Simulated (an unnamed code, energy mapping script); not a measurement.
# GdIn: exchange couplings from total energies, part 2 of 2

Aim: the exchange couplings of GdIn from the energies of a few collinear orders, and the ordering temperature that they give.

PBE with 35 % exact exchange on Gd f, ortho-atomic projectors; plane waves, collinear spin, no spin–orbit coupling.

So far. Step 5 (Compensated +− start in cell B (4 atoms)): The run ends antiferromagnetic, 10.67 meV a magnetic atom above the parallel order of its cell (energies taken at zero occupation width, not the printed F). Step 6 (Parallel start in cell C (4 atoms)): The run ends ferromagnetic. For each magnetic atom its energy differs from the parallel run of the first cell by -0.66 meV, an error that one common reference would have brought in.

**7. Compensated +− start in cell C (4 atoms)**

This order reverses 0 of the 2 neighbours at 3.64 Å, 2 of the 4 neighbours at 3.83 Å and 4 of the 8 neighbours at 5.28 Å, counted for an average magnetic atom.

Input file input.yaml:

```yaml
crystal:
  lattice:
    - [0.0, 0.0, 3.64]
    - [3.83, 0.0, 0.0]
    - [0.0, 7.66, 0.0]
  atoms:
    - { symbol: Gd, position: [0.0, 0.0, 0.0], spin: 7.0 }
    - { symbol: Gd, position: [0.0, 0.0, 0.5], spin: -7.0 }
    - { symbol: In, position: [0.5, 0.5, 0.25] }
    - { symbol: In, position: [0.5, 0.5, 0.75] }
magnetization:
  spin_polarized: true
kpoints:
  mp_grid: { grid: [11, 10, 5] }
hamiltonian:
  xc: pbe
  hubbard:
    sites: [{ species: Gd, l: f, exx: { coeff: 0.35 } }]
    projectors: ortho-atomic
scf:
  occupations: { method: fermi_dirac, width: 0.1 }
output:
  eigenvalues: true
```

Launch:

```sh
dft run input.yaml --threads 4 --pin off --max-ram 8192MiB --backend cpu --events-out ev --progress --plain --runs-dir out
```

Numbers of over 12 decimals in the logs are rounded to 6 here.

What it wrote:

```text
[...]
Crystal: 4 atoms, lattice volume = 106.790 Å³
Basis set: ecut = 420 eV, 2077 PW (Γ)
Bands: 46, of which v1, the nominal top of the filled ones, is band 31 counted from 1 (30 counted from 0)
Symmetry: 8 space group operations
[...]
k-points: 108 of 550
[...]
Starting moments: Σ|m| = 14 μB on 2 of 4 sites
[...]
k-point 1 ↑: bands = [... 27 lower, 9.5349, 12.1532, 12.4048, 13.4124, 13.4548, 14.1334, 14.5532, 14.6705, ... 11 higher]
  k-point 2 ↑: bands = [... 27 lower, 10.6599, 11.7879, 12.1744, 13.4232, 13.6861, 14.3305, 14.4722, 14.4809, ... 11 higher]
  k-point 107 ↓: bands = [... 27 lower, 10.7670, 10.7808, 11.2084, 11.2592, 12.9767, 13.5479, 14.4348, 14.6262, ... 11 higher]
Occupation matrices written to <dir>
[key lines of the parts left out:]
SCF converged after 15 iterations
Magnetization: -0.0000 μB (31.0000 up, 31.0000 down)
Free energy (F): -29825.420013 eV
Fermi energy:    12.958106 eV
```

Wall time 32 s (4 threads of Arm Neoverse V2, shared host); peak memory 1.2 GiB.

The run ends antiferromagnetic, 35.00 meV a magnetic atom below the parallel order of its cell (energies taken at zero occupation width, not the printed F).

**8. Order 7: parallel, cell D of 4 atoms**

The parallel order again, as the reference for this cell.

This run holds the same structure in another cell (a 3.640 → 3.830 Å, c 7.660 → 7.280 Å).

input.yaml, the sections that differ from step 7:

```yaml
crystal:
  lattice:
    - [3.83, 0.0, 0.0]
    - [0.0, 3.83, 0.0]
    - [0.0, 0.0, 7.28]
  atoms:
    - { symbol: Gd, position: [0.0, 0.0, 0.0], spin: 7.0 }
    - { symbol: Gd, position: [0.0, 0.0, 0.5], spin: 7.0 }
    - { symbol: In, position: [0.5, 0.5, 0.25] }
    - { symbol: In, position: [0.5, 0.5, 0.75] }
kpoints:
  mp_grid: { grid: [10, 10, 6] }
# magnetization, hamiltonian, scf, output: as in step 7
```

What it wrote:

```text
[...]
Crystal: 4 atoms, lattice volume = 106.790 Å³
Basis set: ecut = 420 eV, 2089 PW (Γ)
Bands: 46, of which v1, the nominal top of the filled ones, is band 31 counted from 1 (30 counted from 0)
Symmetry: 32 space group operations
[...]
k-points: 84 of 600
[...]
Starting moments: Σ|m| = 14 μB on 2 of 4 sites
[...]
k-point 0 ↑: bands = [... 27 lower, 6.6207, 6.6273, 6.6350, 6.6386, 6.6591, 6.6591, 7.7244, 8.7700, ... 11 higher]
  k-point 1 ↑: bands = [... 27 lower, 6.6198, 6.6220, 6.6352, 6.6384, 6.6554, 6.6554, 7.1945, 9.4181, ... 11 higher]
  k-point 2 ↑: bands = [... 27 lower, 6.6220, 6.6220, 6.6359, 6.6377, 6.6455, 6.6455, 6.6516, 10.4446, ... 11 higher]
  k-point 83 ↓: bands = [... 27 lower, 14.4376, 14.7629, 14.7629, 14.7629, 14.7629, 15.1099, 15.1099, 15.4353, ... 11 higher]
Occupation matrices written to <dir>
[key lines of the parts left out:]
SCF converged after 19 iterations
Magnetization: 14.7725 μB (38.3863 up, 23.6137 down)
Free energy (F): -29825.361925 eV
Fermi energy:    12.984714 eV
```

Wall time 26 s (4 threads); peak memory 0.97 GiB.

The run ends ferromagnetic. For each magnetic atom its energy differs from the parallel run of the first cell by 0.18 meV, an error that one common reference would have brought in.

**9. Run 8 (compensated +−; cell D, 4 atoms)**

This order reverses 2 of the 2 neighbours at 3.64 Å, 0 of the 4 neighbours at 3.83 Å and 8 of the 8 neighbours at 5.28 Å, counted for an average magnetic atom.

input.yaml: that of step 8 with these lines changed.

```diff
@@ -7,3 +7,3 @@
     - { symbol: Gd, position: [0.0, 0.0, 0.0], spin: 7.0 }
-    - { symbol: Gd, position: [0.0, 0.0, 0.5], spin: 7.0 }
+    - { symbol: Gd, position: [0.0, 0.0, 0.5], spin: -7.0 }
     - { symbol: In, position: [0.5, 0.5, 0.25] }
```

What it wrote:

```text
[...]
Crystal: 4 atoms, lattice volume = 106.790 Å³
Basis set: ecut = 420 eV, 2089 PW (Γ)
Bands: 46, of which v1, the nominal top of the filled ones, is band 31 counted from 1 (30 counted from 0)
Symmetry: 16 space group operations
[...]
k-points: 84 of 600
[...]
Starting moments: Σ|m| = 14 μB on 2 of 4 sites
[...]
k-point 1 ↑: bands = [... 27 lower, 9.5903, 12.2510, 12.5505, 13.4501, 13.4501, 13.4983, 14.6354, 14.6860, ... 11 higher]
  k-point 2 ↑: bands = [... 27 lower, 10.6273, 12.2770, 12.3656, 13.4412, 13.6728, 13.6728, 14.5253, 14.6266, ... 11 higher]
  k-point 83 ↓: bands = [... 27 lower, 10.8896, 10.8896, 11.0556, 11.0556, 13.7261, 13.7549, 14.2851, 14.3438, ... 11 higher]
Occupation matrices written to <dir>
[key lines of the parts left out:]
SCF converged after 15 iterations
Magnetization: -0.0000 μB (31.0000 up, 31.0000 down)
Free energy (F): -29825.397334 eV
Fermi energy:    12.958931 eV
```

It took 24 s on 4 threads; peak memory 1 GiB.

The run ends antiferromagnetic, 23.47 meV a magnetic atom below the parallel order of its cell (energies taken at zero occupation width, not the printed F).

**10. Run 9 (parallel; cell E, 4 atoms)**

A new cell needs its own zero of energy.

This run holds the same structure in another cell (a 3.830 → 3.640 Å, b 3.830 → 5.416 Å, c 7.280 → 5.416 Å).

input.yaml, the sections that differ from step 9:

```yaml
crystal:
  lattice:
    - [0.0, 0.0, -3.64]
    - [3.83, 3.83, 0.0]
    - [3.83, -3.83, 0.0]
  atoms:
    - { symbol: Gd, position: [0.0, 0.0, 0.0], spin: 7.0 }
    - { symbol: Gd, position: [0.0, 0.5, 0.5], spin: 7.0 }
    - { symbol: In, position: [0.5, 0.5, 0.0] }
    - { symbol: In, position: [0.5, 0.0, 0.5] }
kpoints:
  mp_grid: { grid: [11, 7, 7] }
# magnetization, hamiltonian, scf, output: as in step 9
```

What it wrote:

```text
[...]
Crystal: 4 atoms, lattice volume = 106.790 Å³
Basis set: ecut = 420 eV, 2073 PW (Γ)
Bands: 46, of which v1, the nominal top of the filled ones, is band 31 counted from 1 (30 counted from 0)
Symmetry: 32 space group operations
[...]
k-points: 60 of 539
[...]
Starting moments: Σ|m| = 14 μB on 2 of 4 sites
[...]
k-point 0 ↑: bands = [... 27 lower, 6.6168, 6.6168, 6.6246, 6.6357, 6.6480, 6.6590, 7.4214, 11.6289, ... 11 higher]
  k-point 1 ↑: bands = [... 27 lower, 6.6130, 6.6170, 6.6269, 6.6358, 6.6463, 6.6581, 7.3997, 10.9591, ... 11 higher]
  k-point 2 ↑: bands = [... 27 lower, 6.6184, 6.6185, 6.6308, 6.6375, 6.6414, 6.6553, 7.2053, 10.5255, ... 11 higher]
  k-point 59 ↓: bands = [... 27 lower, 14.7606, 14.7677, 14.7690, 14.7716, 14.7739, 14.8984, 14.9050, 15.3557, ... 11 higher]
Occupation matrices written to <dir>
[key lines of the parts left out:]
SCF converged after 19 iterations
Magnetization: 14.7468 μB (38.3734 up, 23.6266 down)
Free energy (F): -29825.362037 eV
Fermi energy:    12.975863 eV
```

Wall time 21 s (4 threads); peak memory 0.82 GiB.

The run ends ferromagnetic. For each magnetic atom its energy differs from the parallel run of the first cell by -0.39 meV, an error that one common reference would have brought in.

**11. Run 10 (compensated +−; cell E, 4 atoms)**

This order reverses 0 of the 2 neighbours at 3.64 Å, 4 of the 4 neighbours at 3.83 Å and 8 of the 8 neighbours at 5.28 Å, counted for an average magnetic atom.

input.yaml: that of step 10 with these lines changed.

```diff
@@ -7,3 +7,3 @@
     - { symbol: Gd, position: [0.0, 0.0, 0.0], spin: 7.0 }
-    - { symbol: Gd, position: [0.0, 0.5, 0.5], spin: 7.0 }
+    - { symbol: Gd, position: [0.0, 0.5, 0.5], spin: -7.0 }
     - { symbol: In, position: [0.5, 0.5, 0.0] }
```

What it wrote:

```text
[...]
Crystal: 4 atoms, lattice volume = 106.790 Å³
Basis set: ecut = 420 eV, 2073 PW (Γ)
Bands: 46, of which v1, the nominal top of the filled ones, is band 31 counted from 1 (30 counted from 0)
Symmetry: 16 space group operations
[...]
k-points: 60 of 539
[...]
Starting moments: Σ|m| = 14 μB on 2 of 4 sites
[...]
k-point 1 ↑: bands = [... 27 lower, 11.1370, 11.7694, 12.3146, 12.4567, 13.2720, 14.4545, 14.6087, 14.7344, ... 11 higher]
  k-point 2 ↑: bands = [... 27 lower, 10.7004, 11.8489, 12.2799, 12.3080, 13.3511, 14.0599, 14.5990, 14.6266, ... 11 higher]
  k-point 59 ↓: bands = [... 27 lower, 11.3410, 11.6279, 11.6901, 12.0904, 12.9344, 13.1059, 14.7138, 14.7306, ... 11 higher]
Occupation matrices written to <dir>
[key lines of the parts left out:]
SCF converged after 15 iterations
Magnetization: -0.0000 μB (31.0000 up, 31.0000 down)
Free energy (F): -29825.381831 eV
Fermi energy:    12.948204 eV
```

The job ended after 19 s (4 threads; peak memory 0.86 GiB).

The run ends antiferromagnetic, 15.88 meV a magnetic atom below the parallel order of its cell (energies taken at zero occupation width, not the printed F).

**12. From energies to couplings**

Each energy difference is a sum of couplings weighted by the pairs that the order reverses. A few near shells are fitted to the differences by least squares. Energies are those extrapolated to zero occupation width, not the free energies F.

Energies from the parallel order of the same cell:

```
                   order  atoms  energy (meV a magnetic atom)  moments (μB)  moments kept as typed  opposed neighbours at 3.64, 3.83, 5.28 Å
      parallel in cell A      4                          0.00          7.23                    yes                                   0, 0, 0
compensated +− in cell A      4                          1.22          7.21                    yes                                   2, 2, 4
      parallel in cell B      4                          0.00          7.23                    yes                                   0, 0, 0
compensated +− in cell B      4                         10.67          7.17                    yes                                   2, 4, 0
      parallel in cell C      4                          0.00          7.23                    yes                                   0, 0, 0
compensated +− in cell C      4                        -35.00          7.30                    yes                                   0, 2, 4
      parallel in cell D      4                          0.00          7.23                    yes                                   0, 0, 0
compensated +− in cell D      4                        -23.47          7.27                    yes                                   2, 0, 8
      parallel in cell E      4                          0.00          7.23                    yes                                   0, 0, 0
compensated +− in cell E      4                        -15.88          7.26                    yes                                   0, 4, 8
```

Couplings from the energies, with E = −Σ J e·e over ordered pairs:

```csv
pair,distance (Å),neighbours,J (meV)
Gd–Gd,3.64,2,2.75
Gd–Gd,3.83,4,0.747
Gd–Gd,5.28,8,-1.76
Gd–Gd,5.42,4,-1.41
```

These orders cannot tell some unfitted shells from fitted ones: the value at 3.83 Å holds J(3.83) + 2 J(8.23); other unfitted shells add to the values wholly or in part. No temperature is drawn.

Adding the shell at 6.53 Å gives 4.7, 1.1, -1.6, -1.2 and -1.1 meV, an exact solve that tests nothing.

Limits of this fit: it misses the energies by up to 13 meV, so no temperature is drawn.

**13. Comparison**

The first set of orders, under PBE+U (6 eV), took 12 min of CPU time summed over its finished orders (seed run apart), these 19 min.

```csv
quantity,this set,first set
"J at 3.64 Å, meV",2.75,2.70
"J at 3.83 Å, meV",0.747,0.623
"J at 5.28 Å, meV",-1.76,-1.82
"J at 5.42 Å, meV",-1.41,-1.45
```

The coupling that led in the first set goes from 2.70 to 2.75 meV.

**14. Summary of results**

| Item | Value |
| --- | --- |
| lowest order tried | compensated +− in cell C |
| largest fitted value (a combination of shells), Gd–Gd at 3.64 Å | 2.75 meV |

**Reading.** Of the orders tried, GdIn prefers the order “compensated +− in cell C” under PBE+35 % on-site EXX, with 0 of 2 neighbours at 3.64 Å, 2 of 4 neighbours at 3.83 Å and 4 of 8 neighbours at 5.28 Å opposed. The coupling at 3.64 Å is 1.0 times that of the first set, at 1.6 times the CPU time. The largest fitted coupling is the Gd–Gd pair at 3.64 Å, ferromagnetic at 2.7 meV. The orders also reverse pairs at 6.53 Å, which are not fitted, so the fitted values hold their part too. No fitted order reverses the pairs at 7.28 Å, so their coupling is unknown and is set to zero in the model. With 5 differences for 4 couplings the fit misses by 13 meV at most, which is not small: farther shells, terms beyond the Heisenberg form or the mesh can cause that. In the fitted orders moments change by up to 0.90 % against the parallel run of the same cell, so their size stays put. Every order is gapless on its mesh at this level. In a metal exchange reaches farther, and a short model of fixed moments is less apt. With a near shell that the orders cannot separate, no temperature is given.

1 further run of the session is left out of this account and of its counts and ranges: runs hit by known faults of a program or its files, repeats, responses too ill-conditioned to give a U, cells squeezed past sense, harmless faults, or fits whose shells could not be counted again from the structure.

[Logs and program files are shortened in this print: banners, set-up blocks, solver, clock and traceback lines can be left out without a mark of their own.]

[Logs are printed without paths, hosts, clocks, repeated set-up lines and the standing remarks that a program may print on its own settings, such as how far it seeks lower states.]

[Hosts, paths, dates, database ids (printed as entryN), source tags and the programs' standing remarks are cut or masked in the printed files.]

[Where a cell is said to come from a database of computed structures, the database is the Materials Project.]
